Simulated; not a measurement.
# The vacancy V_P in BP (F-43m) at charge −1, part 2 of 2

Aim: the structure, spin and electronic states of V_P in BP (F-43m) with charge −1. The model is a cell of 64 host atoms with 1 P taken out.

Plane-wave PAW DFT, r2SCAN; relaxation and single points of a defect supercell at fixed charge in a uniform background.

So far: Starting point; Geometry, r2SCAN.

## (3) Single point

Level of this step: plane-wave PAW DFT, r2SCAN; single point of a charged defect supercell on the structure relaxed with r2SCAN; PAW set soft_1.

Defect states can disperse in a cell of this size, so the energy is taken again at a 2×2×2 shifted mesh, on the relaxed structure. This run also reports how far each state near the gap is spread.

The sampling is now a 2×2×2 shifted mesh.

File qm1.point/input.yaml:

```yaml
crystal:
  checkpoint: "../qm1.relax.run"
  host: checkpoint
total_charge: -1
basis:
  ecutwfc: 500
  xc_grid: 2
hamiltonian:
  xc: r2scan
  pseudopotentials: { kind: paw, paw: { folder: soft_1 } }
kpoints:
  mp_grid: { grid: [2, 2, 2], shift: [0.5, 0.5, 0.5] }
scf:
  occupations: { method: fermi_dirac, width: 0.01 }
  max_iter: 60
output:
  forces: true
  eigenvalues: true
  charged_corrections:
    epsilon: 9.31
    static_epsilon: 9.42
    defect_position: [0.375, 0.375, 0.625]
  eigenstates: { localisation: true }
  populations: true
  band_densities: [{ bands: [v1, v1] }, { bands: [c1, c1] }]
  write_density: true
  write_potential: true
  volumetric_format: npy
checkpoint:
  read: "../qm1.relax.run"
  write: "../qm1.point.run"
  compress: false
  write_wavefunctions: false
  write_every: 100000
```

Run with:

```
dft run input.yaml --threads 4 --pin off --max-ram 7536MiB --backend cpu --events-out ev --progress --plain --runs-dir out
```

Numbers of over 12 decimals in the logs are rounded to 6 here.

Output:

```text
[...]
crystal.checkpoint: the structure is that of <dir>, a `relax` run, at its step 7: its result, under r2scan at a charge of -1 e; 63 atoms read, 0 with a starting moment; crystal.structure_sha256 for this input is
[...]
Crystal: 63 atoms, lattice volume = 746.819 Å³
Basis set: ecut = 500 eV, 18949 PW (Γ), exchange–correlation on 144×144×144 points (8 copies of the dense FFT grid, shifted against one another)
Bands: 189, of which v1, the nominal top of the filled ones, is band 126 counted from 1 (125 counted from 0)
Symmetry: 1 space group operations
[...]
k-points: 4 of 8 (time reversal used)
[...]
Stability of the state it starts from, as read at its close in the unpolarized treatment: not read negative (Ritz values of 1 − χ₀K, real part plus size of imaginary part, from 1.1 to 1.4, by its mixing steps under no symmetry)
[...]
SCF iter   9: F=-28558.678821 eV  HF=-28558.678821 eV  |F-HF|=5.23e-9  |Δ(HF+E_count)|=   6.20e-8  Δρ=9.89e-7  dr2=1.81e-8  dr2_τ=6.16e-10  ethr=3.97e-11  ⟨swp⟩=22.0  Hψ=6591  notcnv=0
SCF 1 converged in 9 iterations: F = -28558.678821 eV  dr2 = 1.81e-8
[...]
SCF converged after 9 iterations
Free energy (F): -28558.678821 eV
[...]
Internal energy: -28558.678821 eV  (E = F + TS)
E sigma→0 (E₀):  -28558.678821 eV
Fermi energy:    10.254529 eV
[...]
--- Forces (eV/Å), atoms counted from 1 ---
  atom   1  B      0.03325992     0.04754798    -0.01650696
  atom   2  B      0.03230938     0.03274909     0.18964126
  [... 3 atoms left out ...]
  atom   6  P     -0.16464126    -0.16471090    -0.54041669
  [... 5 atoms left out ...]
  atom  12  B     -0.10594634    -0.10552663    -0.45701573
  [... 1 atom left out ...]
  atom  14  P     -0.08738212    -0.01981233    -0.34797806
  [... 7 atoms left out ...]
  atom  22  P      0.32602145    -0.01745721     0.08510912
  [... 3 atoms left out ...]
  atom  26  B     -0.42205303    -0.20777077     0.23378492
  [... 10 atoms left out ...]
  atom  37  P     -0.02114231    -0.08789493    -0.34874262
  [... 3 atoms left out ...]
  atom  41  B      0.29716948     0.29715361    -0.04569929
  [... 2 atoms left out ...]
  atom  44  P      0.00587122     0.32858039    -0.02623101
  atom  45  P     -0.22280694    -0.22289219     0.23592727
  [... 10 atoms left out ...]
  atom  56  B     -0.20894469    -0.42175948     0.23716082
  [... 7 atoms left out ...]
  max |Σ_I F_I| component: 2.76e-3 eV/Å
--- Charged-cell corrections in eV (Makov–Payne, q = -1.000 e, ε = 9.310 of the electrons, 9.420 with the ions) ---
[...]
E_corr1          = +0.241846  (monopole, q²α_M/2εL)
  F Makov-Payne    = n/a  (the rows are of the electrons' constant alone; dft place-levels tells what screens the charge)
[...]
--- Band table (eV) ---
[...]
[... further k-points left out ...]
--- Löwdin populations: 63 sites ---
  site symbol       q [e]
     0      B      3.6343
     1      B      3.6439
  [... 3 atoms left out ...]
     5      P      4.2786
  [... 5 atoms left out ...]
    11      B      3.6554
  [... 1 atom left out ...]
    13      P      4.2933
  [... 7 atoms left out ...]
    21      P      4.2898
  [... 3 atoms left out ...]
    25      B      3.5986
  [... 10 atoms left out ...]
    36      P      4.2932
  [... 3 atoms left out ...]
    40      B      3.5960
  [... 2 atoms left out ...]
    43      P      4.2905
    44      P      4.2936
  [... 10 atoms left out ...]
    55      B      3.5986
  [... 7 atoms left out ...]
  spilling = 0.008899 (of n_electrons = 252.000000)
--- Band densities, each state counted as filled ---
  window                                       electrons  max residual (eV)  cut levels
  bands: [v1, v1]                               2.000000             2.6e-9           0
  bands: [c1, c1]                               2.000000             2.1e-4           0
```

Wall time 75 s (4 threads of Arm Neoverse V1, shared host); peak memory 3.5 GiB.

Under r2SCAN at a 2×2×2 shifted mesh the largest force component on this structure is 0.75 eV/Å, so it isn't at rest in these settings.

From eigenstates.tsv, first k-point; energies on the run's zero. The participation number counts the atoms that a state is spread over, of 63; bands count from 0.

| spin | band | energy (eV) | occupation | participation | largest share on | share |
| --- | --- | --- | --- | --- | --- | --- |
| both | 120 | 7.473 | 2.00 | 47.1 | P55 | 0.05 |
| both | 121 | 7.684 | 2.00 | 54.4 | B16 | 0.02 |
| both | 122 | 8.228 | 2.00 | 57.4 | B58 | 0.03 |
| both | 123 | 8.246 | 2.00 | 57.1 | B57 | 0.03 |
| both | 124 | 8.494 | 2.00 | 13.2 | B41 | 0.16 |
| both | 125 | 9.936 | 2.00 | 6.5 | B12 | 0.37 |
| both | 126 | 10.584 | 0.00 | 8.3 | B41 | 0.32 |
| both | 127 | 10.597 | 0.00 | 8.3 | B26 | 0.24 |
| both | 128 | 10.852 | 0.00 | 59.6 | B41 | 0.03 |
| both | 129 | 10.860 | 0.00 | 59.7 | P20 | 0.02 |
| both | 130 | 10.970 | 0.00 | 58.1 | B51 | 0.03 |

Under r2SCAN at the first k-point of a 2×2×2 shifted mesh, the highest filled state is spread over 6 of 63 atoms, and the lowest empty one, 0.65 eV above it, is spread over 8 of 63 atoms.

Valence electrons by atom (Löwdin), nearest atoms first, with the excess over far atoms of the same element, which can also hold differences between inequivalent host sites (the log counts sites from 0):

```
atom  distance from the centre (Å)  electrons  excess
 B41                          2.03      3.596  -0.042
 B56                          2.10      3.599  -0.039
 B12                          2.11      3.655   0.017
 B26                          2.11      3.599  -0.039
 P37                          3.16      4.293  -0.024
  P6                          3.16      4.279  -0.039
 P45                          3.16      4.294  -0.024
 P14                          3.17      4.293  -0.024
```

Smooth density of the highest filled band in the ac plane at fractional y = 0.375, through the centre, with atoms of P within 0.45 Å of it.

Ten steps, logarithmic in the rise over the least value, from '_' (0.01 × 1e-2 Å⁻³) to '@' (2.01 × 1e-2 Å⁻³), each cell a mean:
```
%%%%##==::----::..____::--==--::**##%%##++--::++##
######======::..........::====--**####**++--::==**
++++++------::--======--::--==::==++++==--::::--==
..::----++******************++------........__....
::--==--**%%%%%%%%##%%%%%%%%##======--::..______..
----::--##%%@@@@%%%%%%@@@@@@##==::------::____..::
::::..==##%%@@@@%%##%%@@@@@@##++....::--::....::--
....::==**%%%%%%##**##%%@@%%##++::....::::....::::
____::==**######++--++##%%%%##++--..__..::..__....
..__::++**%%%%##**==++##%%%%##++--....::::..__::::
::..::++##%%@@@@##**##%%@@@@##++::..::::--::..::::
----..==##@@@@@@%%##%%@@@@@@%%++..::----::..__::--
--==--==##%%@@@@%%####%%@@%%##++::==--::..____..::
::--==--**########****######**==----::..__________
------::--====++++++++======----------::::....::::
**##**--==--..::::::::....--==--**##**++==::::==++
%%%%##==--==--....__....::------**%%####++----++**
%%%%**--..----::..__..::----..::**######++----++##
##**++--__::----::..::::--::__::++**##****====++**
++++==::____..::::..::::::..__..--==++++**++++**++
::::::..______....____..______..::::::--++====++==
==----..____..::::....::..____..::--====++++==++++
**++==::__..::--::::::::::::__::==++******++++****
####**--..::----::....::----..::++######**==--++**
```
Columns run along a (9.1 Å), rows up along c (9.1 Å). Atoms in or near the plane, at fractional coordinates: P at (0.13, 0.38), P at (0.37, 0.13), P at (0.13, 0.87), P at (0.62, 0.38), P at (0.87, 0.12), P at (0.62, 0.87), P at (0.88, 0.63).

Smooth density of the lowest empty band in the ac plane at fractional y = 0.375, through the centre, with atoms of P within 0.45 Å of it.

Values in units of 1e-2 Å⁻³, 13 rows by 16 columns, each cell a mean:
```
0.6 0.4 0.1 0.1 0.1 0.0 0.0 0.0 0.1 0.1 0.4 0.6 0.4 0.1 0.1 0.3
0.1 0.1 0.1 0.2 0.2 0.1 0.1 0.1 0.1 0.1 0.1 0.2 0.1 0.1 0.1 0.1
0.1 0.1 0.3 1.0 1.1 0.7 0.6 1.0 0.9 0.4 0.1 0.1 0.1 0.0 0.0 0.1
0.1 0.0 0.2 1.0 1.3 0.7 0.7 1.4 1.4 0.4 0.0 0.1 0.1 0.0 0.0 0.1
0.0 0.0 0.2 0.6 0.6 0.2 0.2 0.7 0.8 0.3 0.1 0.0 0.0 0.0 0.0 0.0
0.1 0.0 0.4 1.5 1.8 0.8 0.3 0.8 1.0 0.4 0.1 0.0 0.1 0.0 0.0 0.1
0.2 0.1 0.5 2.1 2.7 1.4 0.6 1.1 1.4 0.6 0.1 0.1 0.1 0.0 0.0 0.1
0.1 0.2 0.2 0.8 0.9 0.5 0.3 0.4 0.5 0.3 0.1 0.1 0.0 0.0 0.0 0.1
0.8 0.8 0.2 0.2 0.1 0.0 0.0 0.0 0.1 0.1 0.2 0.4 0.3 0.1 0.1 0.3
1.0 0.7 0.1 0.2 0.1 0.0 0.0 0.1 0.1 0.1 0.2 0.6 0.5 0.2 0.1 0.4
0.3 0.2 0.1 0.1 0.1 0.1 0.0 0.1 0.1 0.0 0.1 0.2 0.2 0.2 0.3 0.3
0.1 0.1 0.0 0.0 0.0 0.0 0.0 0.0 0.0 0.0 0.1 0.1 0.2 0.3 0.2 0.2
0.5 0.2 0.0 0.1 0.1 0.0 0.0 0.1 0.1 0.0 0.2 0.4 0.5 0.3 0.1 0.3
```
Columns run along a (9.1 Å), rows up along c (9.1 Å). Atoms in or near the plane, at fractional coordinates: P at (0.13, 0.38), P at (0.37, 0.13), P at (0.13, 0.87), P at (0.62, 0.38), P at (0.87, 0.12), P at (0.62, 0.87), P at (0.88, 0.63).

Electrostatic potential energy in the ac plane at fractional y = 0.375, through the centre, with atoms of P within 0.45 Å of it. With pseudopotentials it is smooth inside the atoms' cores, unlike the true potential.

Values in eV, 13 rows by 16 columns, each cell a mean:
```
  7 -11 -17   0   9  11  11  10   5 -13 -16   2  10  11  11  10
  0 -35 -40 -17   9  12  13  11  -4 -38 -40 -12   9  12  12  11
  6 -12 -19   0  11  13  13  12   6 -14 -18   1   9  11  11  10
  9  10  10  11  13  14  14  13  12  10  10  10   7  -4  -8   4
  9  12  13  13  14  14  14  14  13  13  12  11  -1 -35 -39 -14
  9  11  12  13  14  14  14  14  13  12  12  10   3 -21 -27  -4
  8   3   0   8  12  13  14  12   9   2   0   7   9   8   7   9
  2 -31 -37 -12   9  13  13  11  -1 -33 -36  -9   9  12  12  11
  3 -27 -34 -10   9  12  12  11   0 -30 -33  -6  10  12  12  11
  9   6   4   8   9   7   7   9   9   5   4   8   9   8   7   9
 10  11  12  10   3 -23 -29  -5  10  11  12  11   3 -23 -28  -4
  9  12  12  11  -1 -34 -39 -13   9  12  12  11  -2 -35 -39 -12
 10  10  10  10   7  -2  -6   5   9  10  10  10   7  -3  -6   5
```
Columns run along a (9.1 Å; values clipped at the 3rd and 97th percentile), rows up along c (9.1 Å). Atoms in or near the plane, at fractional coordinates: P at (0.13, 0.38), P at (0.37, 0.13), P at (0.13, 0.87), P at (0.62, 0.38), P at (0.87, 0.12), P at (0.62, 0.87), P at (0.88, 0.63).

From the caveats of place-levels on the r2SCAN run of this state at a 2×2×2 shifted mesh, each cut to its opening words:

- charge −1: it parts from the run at its places by a charge that spreads by about 2 Å along one vector (1.6 Å or more is wide), by the spins about the atoms, where the [...]
- charge −1: the host's ions (past the first shell or, of a walk that freed a part, those that it held) aren't shown at rest: they stand up to 0.070 Å off their sites, 9.48 [...]
- charge −1: its displacements don't fall off away from the defect: farther atoms stand 0.01 Å off the host's places

## (4) Outcome

* charge: −1
* total moment: none, the run has no spin polarisation
* energy over the lowest state of this charge, uncorrected: 0.26 eV
* energy gained in the first finished relaxation of this state as set up: 2.12 eV, from the randomly displaced start
* largest displacement from the ideal sites: 0.15 Å
* atoms nearest to the centre: B 2.03, B 2.10, B 2.11, B 2.11, P 3.16, P 3.16, P 3.16, P 3.17, P 3.17, P 3.17, P 3.17, P 3.18, P 3.19, P 3.19 Å
* correction by place-levels, image charge and alignment (r2SCAN): 0.55 eV
* highest filled state at the first k-point: spread over 6 of 63 atoms
* lowest empty state at the first k-point: 0.65 eV above it, spread over 8 of 63 atoms

In words: At charge −1 the cell relaxes by 2.12 eV from its start (a figure that depends in part on that start) in its first finished relaxation; after the last one (r2SCAN) atoms stand up to 0.15 Å from the ideal sites; at the first k-point the highest filled state is spread over 6 of 63 atoms and the lowest empty one lies 0.65 eV above it. place-levels (r2SCAN) holds charge −1 at 2 μB (lowest) and 0 μB (0.27 eV over the lowest), and puts (0/−1) at 1.22 eV above the valence top, with a gap of 1.37 eV. Another run of this charge, with another spin or start, lies 0.26 eV lower under r2SCAN at a 2×2×2 shifted mesh, so this is not the ground state. The energy fell by 2.121 eV from the randomly displaced start; against the sites as typed, B56 ends farthest off, by 0.15 Å, once the mean shift is taken out. What this leaves open: r2SCAN makes the gap too small and tends to spread out bound carriers; force components of up to 0.75 eV/Å remain in a run at the final settings.

[Logs are printed without paths, hosts, clocks, repeated set-up lines and the standing remarks that a program may print on its own settings, such as how far it seeks lower states.]

[Hosts, paths, dates, database ids (printed as entryN), source tags and the programs' standing remarks are cut or masked in the printed files.]

[A defect's name tells the site on which it was built; relaxed atoms can leave that site.]

[For some hosts the program warned that the k-mesh of the response run may be too coarse for force constants and the static dielectric constant; such warnings are not shown here.]
